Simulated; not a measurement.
## Cost against accuracy in the optics of NiS (model structure)

Aim: to see which settings the spectrum of NiS (model structure) depends on, and what each costs. The cell was made here by substitution or stacking, whether or not such a phase is known.

Program: an electronic-structure code. Level of theory: DFT, PBE+U, plane-wave PAW, default files, scalar-relativistic, independent-particle optical response without local fields. Results are calculated unless marked as measured.

In doubt: warnings of the run leave room for a lower electronic state (step 2), so energies may not be the lowest and differences between runs may mislead.

## 1. The starting structure

The cell holds 4 atoms: 2 Ni and 2 S. Cell: a = 3.474 Å, b = 3.474 Å, c = 29.222 Å, α = 90.0°, β = 90.0°, γ = 90.0°. All Se replaced by S in a single layer of NiSe. Vacuum lies along c. The height across the vacuum is the one that the program set for its solve, not the one typed.

## 2. Relaxation

Spectra hang on bond lengths, so the cell is first brought to its minimum.

This step: DFT, PBE+U, plane-wave PAW, default files, scalar-relativistic, relaxation.

The input, input.yaml:

```yaml
crystal:
  lattice:
    - [3.47404724, 0.0, 0.0]
    - [0.0, 3.47404724, 0.0]
    - [0.0, 0.0, 18.86977547]
  atoms:
    - { symbol: Ni, position: [0.5, 0.0, 0.5], spin: 1.0 }
    - { symbol: Ni, position: [0.0, 0.5, 0.5], spin: 1.0 }
    - { symbol: S, position: [0.0, 0.0, 0.57183437] }
    - { symbol: S, position: [0.5, 0.5, 0.42816563] }
  periodic: [true, true, false]
magnetization:
  spin_polarized: true
kpoints:
  mp_grid: { grid: [8, 8, 1] }
scf:
  occupations: { method: fermi_dirac, width: 0.05 }
hamiltonian:
  xc: pbe
  pseudopotentials: { kind: paw }
  hubbard: [{ species: Ni, l: d, u_eff: 6.2 }]
output:
  forces: true
  stress: true
relax:
  f_tol: 0.02
  max_steps: 50
  cell: {}
```

The run is started by

```
$ dft run input.yaml --threads 4 --pin off --max-ram 8192MiB --backend cpu --events-out ev --progress --plain --runs-dir out
```

Numbers of over 12 decimals in the logs are rounded to 6 here.

The program printed:

```text
[...]
cell:  # Å, volume = 449.2895 Å³
    - [3.921103, 0, 0]
    - [0, 3.921103, 0]
    - [0, 0, 29.221994]
  atoms:
    - { symbol: Ni, position: [0.500000, 0, 0.322869], spin: 1.0 }
    - { symbol: Ni, position: [0, 0.500000, 0.322869], spin: 1.0 }
    - { symbol: S, position: [0, 0, 0.364588], spin: 0.0 }
    - { symbol: S, position: [0.500000, 0.500000, 0.281151], spin: 0.0 }
[key lines of the parts left out:]
SCF converged after 8 iterations
Magnetization: 1.8117 μB (24.9059 up, 23.0941 down)
Free energy (F): -13479.417279 eV
Fermi energy:    -6.061500 eV
P = ½ c Tr σ = 0.0090 N/m
```

The job ended after 84 s (4 threads of AMD EPYC 9R45, shared host; peak memory 1.7 GiB).

With the open boundary the program solves in a cell lengthened to 29.2 Å along the normal; volumes below are of that cell.

Relaxation path:

```tsv
step	energy less that of the first step (eV)	largest force component (eV/Å)	volume (Å³)
1	0.0000	0.6272	352.68
2	-0.1615	0.3151	367.98
3	-0.3445	0.0838	403.95
4	-0.4282	0.4487	428.51
5	-0.4758	0.0024	451.83
6	-0.4778	0.0134	446.13
7*	-0.5094	0.0216	446.13
8	-0.5187	0.0052	456.22
9	-0.5204	0.0047	463.20
10*	-0.5211	0.0048	463.20
11	-0.9866	0.2348	463.20
12	-0.9971	0.1390	458.93
13	-1.0044	0.0064	450.27
14	-1.0045	0.0031	449.29
15*	-1.0038	0.0031	449.29
15*	-1.0038	0.0031	449.29
```

Relaxation steps marked * repeat the geometry before them on a plane-wave basis chosen anew for their cell, so energy and pressure can jump there.

```tsv
cell as run	before	after	change
a (Å)	3.474	3.921	+12.9 %
b (Å)	3.474	3.921	+12.9 %
```

The atoms that moved most (Å, along periodic axes as changes of fractional coordinates times the final cell, across vacuum about the mean position):

```tsv
atom	dx	dy	dz	length
S4	0.000	0.000	0.136	0.136
S3	0.000	0.000	-0.136	0.136
```

The relaxed structure:

```xyz
4
Lattice="3.9211 0.0000 0.0000 0.0000 3.9211 0.0000 0.0000 0.0000 29.2220" Properties=species:S:1:pos:R:3
Ni    1.9606    0.0000    9.4349
Ni    0.0000    1.9606    9.4349
S     0.0000    0.0000   10.6540
S     1.9606    1.9606    8.2158
```

The relaxation ends with a largest force component of 0.0031 eV/Å.

## 3. Spectrum

The spectrum is a sum over vertical transitions between filled and empty bands at the fixed density, so many empty bands are needed.

This step: DFT, PBE+U, plane-wave PAW, default files, scalar-relativistic, independent-particle optical response without local fields.

input.yaml, the sections that differ from step 2:

```yaml
crystal:
  lattice:
    - [3.9211025506, 0.0, 0.0]
    - [0.0, 3.9211025506, 0.0]
    - [0.0, 0.0, 17.44]
  atoms:
    - { symbol: Ni, position: [0.5, 0.0, 0.5], spin: 1.0 }
    - { symbol: Ni, position: [0.0, 0.5, 0.5], spin: 1.0 }
    - { symbol: S, position: [0.0, 0.0, 0.5699023978] }
    - { symbol: S, position: [0.5, 0.5, 0.4300976022] }
kpoints:
  mp_grid: { grid: [9, 9, 1] }
output:
  optics:
    e_range: [0, 15]
    de: 0.05
    sigma: 0.1
    drude_damping: 0.1
    nscf_kmesh: { grid: [16, 16, 1] }
    bands: { spectra_wanted_up_to: 15 }
# magnetization, scf, hamiltonian: as in step 2
# relax: removed
```

The program printed:

```text
[...]
Crystal: 4 atoms, lattice volume = 268.141 Å³
Basis set: ecut = 420 eV, 5283 PW (Γ)
Bands: 30, of which v1, the nominal top of the filled ones, is band 24 counted from 1 (23 counted from 0)
[...]
k-points: 15 of 81
[...]
SCF 1 converged in 27 iterations: F = -13479.424823 eV  dr2 = 7.63e-12
[...]
SCF converged after 27 iterations
Magnetization: 1.9213 μB (24.9607 up, 23.0393 down)
[...]
Free energy (F): -13479.424823 eV
[...]
Fermi energy:    -2.411157 eV
[...]
(head of the table of spectra)
# intraband_term = drude
# n_periodic_directions = 2
# eps1_interband_at_0(xx yy zz xy xz yz) = 11.579371 11.579371 2.781925 0.000000 0.000000 0.000000
# eps1_interband_at_0_completed(xx yy zz) = 11.609633 11.609633 2.814143
# k_sum = mesh_cells
# eps2_relative_error = 0.0032
# drude_weight_relative_error = 0.0037
# eps1_interband_at_0_relative_error = 0.0116
# f_sum_interband_n_eff(xx yy zz) = 17.418053 17.418053 17.873330
# f_sum_interband_n_eff_momentum_only(xx yy zz) = 16.965218 16.965218 17.450803
# fermi_ev = -2.415492
# fermi_mp_grid = 16 16 1
# fermi_mp_shift = 0 0 0
# occupation_method = fermi_dirac
# smearing_width_ev = 5e-2
# drude_damping_ev = 1e-1
# drude_plasma_energy_squared_ev2(xx yy zz xy xz yz) = 7.259975 7.259975 0.000000 0.000000 0.000000 0.000000
# drude_plasma_energy_ev(xx yy zz) = 2.694434 2.694434 0.000000
# f_sum_intraband_n_eff(xx yy zz) = 1.411833 1.411833 0.000000
# f_sum_n_eff(xx yy zz) = 18.829886 18.829886 17.873330 of n_electrons = 48.000000
```

The job ended after 49 s (4 threads; peak memory 2.7 GiB).

Numbers from this step:

| Quantity | Value |
| --- | --- |
| magnetization | 1.921 μB |
| absolute magnetization | 2.083 μB |
| site moments | 0.9175, 0.9175, -0.005202, -0.005202 μB |
| strongest absorbance peak | 9.573 eV |
| peak absorbance | 13.37 % |
| bands summed | 80 |
| spectra valid up to | 21.22 eV |
| program's estimate of the k-sum error in Im epsilon | 0.32 % |
| electrons in the f-sum | 18.83 |

Table of absorbance of the free sheet, E ∥ x or y by photon energy; read off at these points:

```tsv
photon energy (eV)	absorbance of the free sheet, E ∥ x or y (%)
0.500	3.62
0.750	2.31
1.000	1.43
1.250	0.929
1.500	0.657
1.750	1.43
2.000	2.65
2.250	3.42
2.450	4.29
2.500	4.08
2.750	0.641
3.000	0.397
3.250	1.05
3.500	0.846
3.750	0.807
4.000	1.64
4.250	2.04
4.500	2.46
4.750	2.61
5.000	2.31
5.250	3.38
5.500	5.88
5.750	6.35
6.000	6.57
6.250	6.73
6.400	8.32
6.500	7.61
6.750	7.32
7.000	11.0
7.100	12.0
7.250	10.9
7.500	8.81
7.750	8.60
8.000	8.19
8.250	8.72
8.500	8.96
8.750	9.74
9.000	12.1
9.250	12.2
9.500	13.2
9.550	13.4
9.750	12.3
10.000	10.4
10.250	9.87
10.500	8.35
10.750	7.87
11.000	7.39
11.250	6.52
11.500	6.53
11.750	5.61
12.000	4.75
12.250	4.90
12.500	5.33
12.750	5.49
13.000	4.59
13.250	4.26
13.500	3.76
13.750	3.58
14.000	3.66
14.250	3.35
14.500	3.78
14.750	4.69
14.800	4.75
15.000	4.21
```

## 4. Spin-orbit coupling

Does spin-orbit coupling matter here? It needs spinor wave functions, so it costs several times more.

This step: DFT, PBE+U, plane-wave PAW, default files, with spin-orbit coupling, independent-particle optical response without local fields.

input.yaml, the sections that differ from step 3:

```yaml
crystal:
  lattice:
    - [3.9211025506, 0.0, 0.0]
    - [0.0, 3.9211025506, 0.0]
    - [0.0, 0.0, 17.44]
  atoms:
    - { symbol: Ni, position: [0.5, 0.0, 0.5], spin: 1.0, spin_axis: [0.0, 0.0, 1.0] }
    - { symbol: Ni, position: [0.0, 0.5, 0.5], spin: 1.0, spin_axis: [0.0, 0.0, 1.0] }
    - { symbol: S, position: [0.0, 0.0, 0.5699023978] }
    - { symbol: S, position: [0.5, 0.5, 0.4300976022] }
magnetization:
  noncollinear: true
  spin_orbit: true
hamiltonian:
  xc: pbe
  pseudopotentials: { kind: paw_fr }
  hubbard: [{ species: Ni, l: d, u_eff: 6.2 }]
# kpoints, scf, output: as in step 3
```

The program printed:

```text
Warning: scf.convergence.dr2_threshold = 1e-7 eV is looser than 1e-11 eV, the default for `output.optics` on PAW and all-electron files: empty levels that such a close leaves unsettled move lines of the spectra; set scf.convergence.dr2_threshold to the tightest value that every SCF of the run reaches
[...]
Crystal: 4 atoms, lattice volume = 268.141 Å³
Basis set: ecut = 420 eV, 5283 PW (Γ)
Bands: 58, of which v1, the nominal top of the filled ones, is band 48 counted from 1 (47 counted from 0)
[...]
k-points: 15 of 81 (time reversal used)
[...]
SCF 1 converged in 46 iterations: F = -13480.101001 eV  dr2 = 1.29e-8
[...]
SCF converged after 46 iterations
Magnetization: |M| = 1.0443 μB,  M = (-0.0000, +0.0000, +1.0443) μB
[...]
Free energy (F): -13480.101001 eV
[...]
Fermi energy:    -2.349344 eV
[...]
(head of the table of spectra)
# intraband_term = drude
# n_periodic_directions = 2
[...]
# eps1_interband_at_0_completed(xx yy zz) = 43.579165 43.579165 2.878568
# k_sum = mesh_cells
# eps2_relative_error = 0.0006
# drude_weight_relative_error = 0.0026
# eps1_interband_at_0_relative_error = 0.0037
# f_sum_interband_n_eff(xx yy zz) = 17.476176 17.476176 17.968815
# f_sum_interband_n_eff_momentum_only(xx yy zz) = 16.961986 16.961986 17.434797
# fermi_ev = -2.353570
# fermi_mp_grid = 16 16 1
# fermi_mp_shift = 0 0 0
# occupation_method = fermi_dirac
# smearing_width_ev = 5e-2
# drude_damping_ev = 1e-1
[...]
# drude_plasma_energy_ev(xx yy zz) = 2.524804 2.524804 0.000000
# f_sum_intraband_n_eff(xx yy zz) = 1.239663 1.239663 0.000000
# f_sum_n_eff(xx yy zz) = 18.715838 18.715838 17.968815 of n_electrons = 48.000000
```

Wall time 4.5 min (4 threads); peak memory 4.9 GiB; 15 min of CPU time.

Read-outs, printed or worked out from the files:

| Quantity | Value |
| --- | --- |
| magnetization | 1.044 μB |
| absolute magnetization | 1.926 μB |
| strongest absorbance peak | 9.689 eV |
| peak absorbance | 13.34 % |
| bands summed | 159 |
| spectra valid up to | 21.16 eV |
| program's estimate of the k-sum error in Im epsilon | 0.06 % |
| electrons in the f-sum | 18.72 |

The runs together. The absorbance of the free sheet by photon energy; read off at these points:

```tsv
photon energy (eV)	base run (%)	spin-orbit coupling (%)
0.500	3.62	3.65
0.750	2.31	1.81
1.000	1.43	0.883
1.250	0.929	0.896
1.500	0.657	0.644
1.750	1.43	1.66
2.000	2.65	2.06
2.250	3.42	3.42
2.450	4.29	3.62
2.500	4.08	3.18
2.750	0.641	1.14
3.000	0.397	1.07
3.250	1.05	1.51
3.500	0.846	1.34
3.750	0.807	0.839
4.000	1.64	1.90
4.250	2.04	2.79
4.500	2.46	2.69
4.750	2.61	2.76
5.000	2.31	2.70
5.250	3.38	4.11
5.500	5.88	4.86
5.750	6.35	6.00
6.000	6.57	5.76
6.250	6.73	7.00
6.400	8.32	8.08
6.500	7.61	8.00
6.750	7.32	8.14
7.000	11.0	10.9
7.100	12.0	12.3
7.250	10.9	11.4
7.500	8.81	9.62
7.750	8.60	8.98
8.000	8.19	9.34
8.250	8.72	8.67
8.500	8.96	8.62
8.750	9.74	9.53
9.000	12.1	11.9
9.250	12.2	11.5
9.500	13.2	11.9
9.550	13.4	12.3
9.700	12.6	13.3
9.750	12.3	13.0
10.000	10.4	11.0
10.250	9.87	9.82
10.500	8.35	8.71
10.750	7.87	8.01
11.000	7.39	7.10
11.250	6.52	7.27
11.500	6.53	6.42
11.750	5.61	5.22
12.000	4.75	4.96
12.250	4.90	4.66
12.500	5.33	4.99
12.750	5.49	5.17
13.000	4.59	4.59
13.250	4.26	4.40
13.500	3.76	3.93
13.750	3.58	3.81
14.000	3.66	3.65
14.250	3.35	3.37
14.500	3.78	3.77
14.750	4.69	4.22
14.800	4.75	4.48
15.000	4.21	4.35
```

The strongest peak goes from 9.57 to 9.69 eV, at 5.5 times the base run's time.

## 5. Coarser mesh, 6×6×1

A change of the response mesh tests the sum over the zone.

This step: DFT, PBE+U, plane-wave PAW, default files, scalar-relativistic, independent-particle optical response without local fields.

The input, input.yaml:

```yaml
crystal:
  lattice:
    - [3.9211025506, 0.0, 0.0]
    - [0.0, 3.9211025506, 0.0]
    - [0.0, 0.0, 17.44]
  atoms:
    - { symbol: Ni, position: [0.5, 0.0, 0.5], spin: 1.0 }
    - { symbol: Ni, position: [0.0, 0.5, 0.5], spin: 1.0 }
    - { symbol: S, position: [0.0, 0.0, 0.5699023978] }
    - { symbol: S, position: [0.5, 0.5, 0.4300976022] }
magnetization:
  spin_polarized: true
kpoints:
  mp_grid: { grid: [9, 9, 1] }
scf:
  occupations: { method: fermi_dirac, width: 0.05 }
hamiltonian:
  xc: pbe
  pseudopotentials: { kind: paw }
  hubbard: [{ species: Ni, l: d, u_eff: 6.2 }]
output:
  optics:
    e_range: [0, 15]
    de: 0.05
    sigma: 0.1
    drude_damping: 0.1
    nscf_kmesh: { grid: [6, 6, 1] }
    bands: { spectra_wanted_up_to: 15 }
```

The program printed:

```text
[...]
Crystal: 4 atoms, lattice volume = 268.141 Å³
Basis set: ecut = 420 eV, 5283 PW (Γ)
Bands: 30, of which v1, the nominal top of the filled ones, is band 24 counted from 1 (23 counted from 0)
[...]
k-points: 15 of 81
[...]
SCF 1 converged in 27 iterations: F = -13479.424823 eV  dr2 = 7.63e-12
[...]
SCF converged after 27 iterations
Magnetization: 1.9213 μB (24.9607 up, 23.0393 down)
[...]
Free energy (F): -13479.424823 eV
[...]
Fermi energy:    -2.411157 eV
[...]
(head of the table of spectra)
# intraband_term = drude
# n_periodic_directions = 2
[...]
# eps1_interband_at_0_completed(xx yy zz) = 11.630639 11.630639 2.813476
# k_sum = mesh_cells
# eps2_relative_error = 0.0012
# drude_weight_relative_error = 0.0033
# eps1_interband_at_0_relative_error = 0.0122
# f_sum_interband_n_eff(xx yy zz) = 17.419970 17.419970 17.876052
# f_sum_interband_n_eff_momentum_only(xx yy zz) = 16.962375 16.962375 17.452052
# fermi_ev = -2.415470
# fermi_mp_grid = 6 6 1
# fermi_mp_shift = 0 0 0
# occupation_method = fermi_dirac
# smearing_width_ev = 5e-2
# drude_damping_ev = 1e-1
[...]
# drude_plasma_energy_ev(xx yy zz) = 2.695480 2.695480 0.000000
# f_sum_intraband_n_eff(xx yy zz) = 1.412930 1.412930 0.000000
# f_sum_n_eff(xx yy zz) = 18.832899 18.832899 17.876052 of n_electrons = 48.000000
```

Run time: 18 s. Hardware: 4 threads; peak memory 1.7 GiB; 68 s of CPU time.

Read-outs, printed or worked out from the files:

| Quantity | Value |
| --- | --- |
| magnetization | 1.921 μB |
| absolute magnetization | 2.083 μB |
| strongest absorbance peak | 9.573 eV |
| peak absorbance | 13.38 % |
| bands summed | 80 |
| spectra valid up to | 21.22 eV |
| program's estimate of the k-sum error in Im epsilon | 0.12 % |
| electrons in the f-sum | 18.83 |

The absorbance of the free sheet has structure finer than the step of the table below, so its rows give means over 0.5 eV, whole bins alone (the curve runs from 0.3 to 15 eV). Peaks (eV: height): base run 2.45: 4.29, 7.10: 12.0, 9.55: 13.4; coarser mesh, 6×6×1 2.45: 4.29, 7.10: 12.0, 9.55: 13.4.

The runs together. Absorbance of the free sheet against photon energy; means over each step:

```tsv
photon energy (eV)	base run (%)	coarser mesh, 6×6×1 (%)
1.0	1.48	1.49
1.5	0.918	0.919
2.0	2.58	2.59
2.5	2.95	2.95
3.0	0.535	0.536
3.5	1.02	1.02
4.0	1.62	1.62
4.5	2.44	2.44
5.0	2.40	2.40
5.5	5.51	5.51
6.0	6.46	6.46
6.5	7.47	7.47
7.0	10.3	10.3
7.5	9.09	9.09
8.0	8.51	8.50
8.5	8.99	8.99
9.0	11.5	11.5
9.5	12.9	12.9
10.0	10.9	10.9
10.5	8.60	8.60
11.0	7.35	7.35
11.5	6.31	6.31
12.0	4.98	4.98
12.5	5.30	5.30
13.0	4.72	4.72
13.5	3.80	3.80
14.0	3.56	3.56
14.5	3.90	3.90
```

The strongest peak stays at 9.57 eV, in 37 % of the base run's time.

## 6. Cost and result

Times are for 4 threads of AMD EPYC 9R45, shared host. The runs compared:

```tsv
no.	run	strongest absorbance peak (eV)	time	memory (GiB)
1	spectrum	9.573	49 s	2.7
2	spin-orbit coupling	9.689	4.5 min	4.9
3	coarser mesh, 6×6×1	9.573	18 s	1.7
```

## 7. What came out

| Property | Result |
| --- | --- |
| strongest absorbance peak | 9.57 eV |
| peak absorbance | 13.4 % |

In words: In the base run the highest peak of the absorbance, the carriers’ rise at the lowest energies apart, is 13.4 % of normally incident light, at 9.57 eV (E ∥ x, up to 15 eV). The carriers' damping of 0.1 eV is typed, not computed; it shapes the response at the lowest energies. The magnetic state comes from one start and need not be the lowest. In the base run the cell is 17.4 Å high, and the in-plane polarisability is (ε − 1) times that height over 4π; a run in another cell uses its own height. The Fermi-Dirac width of 0.05 eV acts as an electron temperature of 580 K in the carriers' term.

[Logs are printed without paths, hosts, clocks, repeated set-up lines and the standing remarks that a program may print on its own settings, such as how far it seeks lower states.]

[Hosts, paths, dates, database ids (printed as entryN), source tags and the programs' standing remarks are cut or masked in the printed files.]
